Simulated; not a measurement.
# Cost against accuracy in the optics of BaTiO3, part 2 of 2

Aim: to see which settings the spectrum of BaTiO3 depends on, and what each costs. The cell comes from an older database entry, whose edges can differ from later determinations, mostly by under a per cent.

DFT, PBE, plane-wave PAW, default files, scalar-relativistic, independent-particle optical response without local fields.

So far. Step 5 (Scissors of 1.2 eV): ε∞ goes from 6.61 to 5.65, the least direct gap goes from 2.09 to 3.29 eV, the onset goes from 2.11 to 3.29 eV and the main peak goes from 4.11 to 5.31 eV, at about the same cost.

The database entry behind the starting cell differs from later determinations by our own check (c/a about 0.6 % short), so it need not match the best structure at ambient conditions.

## Step 6: Scissors of 1.6 eV (continued)

The runs together, line E ∥ x or y. Table of Im ε, E ∥ x or y by photon energy; read off at these points:

```
photon energy (eV)  base run  scissors of 1.6 eV
             1.750         0                   0
             2.000    0.0383                   0
             2.250     0.831                   0
             2.500      2.16                   0
             2.750      3.39                   0
             3.000      4.09                   0
             3.250      4.77                   0
             3.500      6.15             0.00125
             3.750      7.25               0.431
             4.000      9.13                1.61
             4.100      9.79                2.16
             4.250      9.39                3.06
             4.500      6.35                3.87
             4.750      4.26                4.29
             5.000      3.88                5.62
             5.250      3.12                6.88
             5.500      2.83                8.13
             5.700      2.82                9.79
             5.750      2.80                9.73
             6.000      2.77                8.61
             6.250      2.68                4.48
             6.500      3.87                4.04
             6.750      4.26                3.39
             6.900      4.83                3.02
             7.000      4.68                2.88
             7.250      4.21                2.83
             7.500      4.01                2.76
             7.750      3.41                2.60
             8.000      3.74                3.36
             8.250      4.38                3.98
             8.500      5.00                4.83
             8.750      5.29                4.30
             8.850      5.41                4.21
             9.000      5.02                4.19
             9.250      4.30                3.54
             9.500      3.98                3.49
             9.750      4.19                4.15
            10.000      4.70                4.82
            10.250      4.49                5.04
            10.450      4.63                5.41
            10.500      4.62                5.32
            10.750      3.17                4.67
            11.000      3.69                3.96
            11.250      3.06                4.02
            11.500      2.79                4.56
            11.750      3.09                4.57
            12.000      2.67                4.56
            12.250      1.87                3.65
            12.500      1.38                3.39
            12.750      1.23                3.32
            13.000      1.17                2.87
```

ε∞ goes from 6.61 to 5.41, the least direct gap goes from 2.09 to 3.69 eV, the onset goes from 2.11 to 3.69 eV and the main peak goes from 4.11 to 5.71 eV, at about the same cost.

## Step 7: Scissors of 2 eV

File input.yaml:

```yaml
crystal:
  lattice:
    - [3.9998, 0.0, 0.0]
    - [0.0, 3.9998, 0.0]
    - [0.0, 0.0, 4.018]
  atoms:
    - { symbol: Ba, position: [0.0, 0.0, 0.0] }
    - { symbol: Ti, position: [0.5, 0.5, 0.49] }
    - { symbol: O, position: [0.0, 0.5, 0.517] }
    - { symbol: O, position: [0.5, 0.0, 0.517] }
    - { symbol: O, position: [0.5, 0.5, 0.019] }
kpoints:
  mp_grid: { grid: [6, 6, 6] }
scf:
  occupations: { method: fixed }
hamiltonian:
  xc: pbe
  pseudopotentials: { kind: paw }
output:
  optics:
    e_range: [0, 14]
    de: 0.05
    sigma: 0.1
    scissors: 2.0
    nscf_kmesh: { grid: [6, 6, 6] }
    bands: { spectra_wanted_up_to: 14 }
```

Started as:

```sh
dft run input.yaml --threads 4 --pin off --max-ram 8192MiB --backend cpu --events-out ev --progress --plain --runs-dir out
```

The job ended after 26 s (4 threads of Intel Xeon 6975P-C (Granite Rapids), shared host; peak memory 0.99 GiB; 98 s of CPU time).

This step gave:

- electronic dielectric constant ε∞, mean over x, y and z (by symmetry where fewer were run): 5.204
- absorption onset, first axis (α over 10⁴ cm⁻¹, or the direct gap if that lies higher): 4.088 eV
- main peak of Im epsilon, first axis: 6.114 eV
- least direct gap on the mesh: 4.088 eV
- bands summed: 40
- spectra valid up to: 15.76 eV
- program's estimate of the k-sum error in Im epsilon: 0.27 %
- electrons in the f-sum: 19.79

The runs together, line E ∥ x or y. The Im ε, E ∥ x or y by photon energy; read off at these points:

```
photon energy (eV)  base run  scissors of 2 eV
              1.50         0                 0
              2.00    0.0383                 0
              2.50      2.16                 0
              3.00      4.09                 0
              3.50      6.15                 0
              4.00      9.13            0.0381
              4.10      9.79             0.254
              4.50      6.35              2.16
              5.00      3.88              4.09
              5.50      2.83              6.15
              6.00      2.77              9.13
              6.10      2.67              9.79
              6.50      3.87              6.35
              6.90      4.83              4.04
              7.00      4.68              3.88
              7.50      4.01              2.83
              8.00      3.74              2.77
              8.50      5.00              3.87
              8.85      5.41              4.72
              9.00      5.02              4.69
              9.50      3.98              4.01
             10.00      4.70              3.74
             10.50      4.62              5.00
             10.85      3.20              5.41
             11.00      3.69              5.02
             11.50      2.79              3.98
             12.00      2.67              4.69
             12.50      1.38              4.63
             13.00      1.17              3.69
```

ε∞ goes from 6.61 to 5.20, the least direct gap goes from 2.09 to 4.09 eV, the onset goes from 2.11 to 4.09 eV and the main peak goes from 4.11 to 6.11 eV, at about the same cost.

## Step 8: Cost and result

Times are for 4 threads of Intel Xeon 6975P-C (Granite Rapids), shared host. The series side by side:

```
no.                 run  least direct gap on the mesh (eV)  absorption onset, first axis (α over 10⁴ cm⁻¹, or the direct gap if that lies higher) (eV)  electronic dielectric constant ε∞, mean over x, y and z (by symmetry where fewer were run)  main peak of Im epsilon, first axis (eV)  time  memory (GiB)
  1            spectrum                              2.088                                                                                       2.107                                                                                       6.610                                     4.114  26 s           1.1
  2  scissors of 0.4 eV                              2.488                                                                                       2.493                                                                                       6.239                                     4.514  29 s           1.1
  3  scissors of 0.8 eV                              2.888                                                                                       2.888                                                                                       5.924                                     4.914  29 s           1.0
  4  scissors of 1.2 eV                              3.288                                                                                       3.288                                                                                       5.652                                     5.314  28 s           1.0
  5  scissors of 1.6 eV                              3.688                                                                                       3.688                                                                                       5.414                                     5.714  26 s           1.0
  6    scissors of 2 eV                              4.088                                                                                       4.088                                                                                       5.204                                     6.114  26 s          0.99
```

## Step 9: Summary of results

```yaml
electronic_dielectric_constant_eps_infinity_mean_over_x_y_and_z_by_symmetry_where_fewer_were_run_independent_particles: 6.61
absorption_onset_first_axis_alpha_over_1e4_cm_minus1_or_the_direct_gap_if_that_lies_higher: 2.11 eV
main_peak_of_im_epsilon_first_axis: 4.11 eV
photocurrent_from_vertical_transitions_in_a_film_500_nm_thick_on_a_perfect_mirror_two_passes_am1p5g_no_front_reflection_all_carriers_collected: 12.1 mA/cm²
```

What this shows: ε∞ moves most in “scissors of 2 eV” (-21 %), “scissors of 1.6 eV” (-18 %) and “scissors of 1.2 eV” (-14 %). Absorption passes 10⁴ cm⁻¹ from the direct gap on, 2.09 eV, inside the visible range. Across the runs of step 8 the least direct gap on the mesh runs from 2.09 eV (spectrum) to 4.09 eV (scissors of 2 eV). Excitons and phonon-assisted transitions are missing, and so are local fields; PBE gaps are as a rule too small, which pulls the onset down and ε∞ up. In the base run ε includes the program's bounded estimate of what the bands above those summed add. Spin-orbit coupling is left out although heavy atoms are present.

[Logs are printed without paths, hosts, clocks, repeated set-up lines and the standing remarks that a program may print on its own settings, such as how far it seeks lower states.]

[Hosts, paths, dates, database ids (printed as entryN), source tags and the programs' standing remarks are cut or masked in the printed files.]
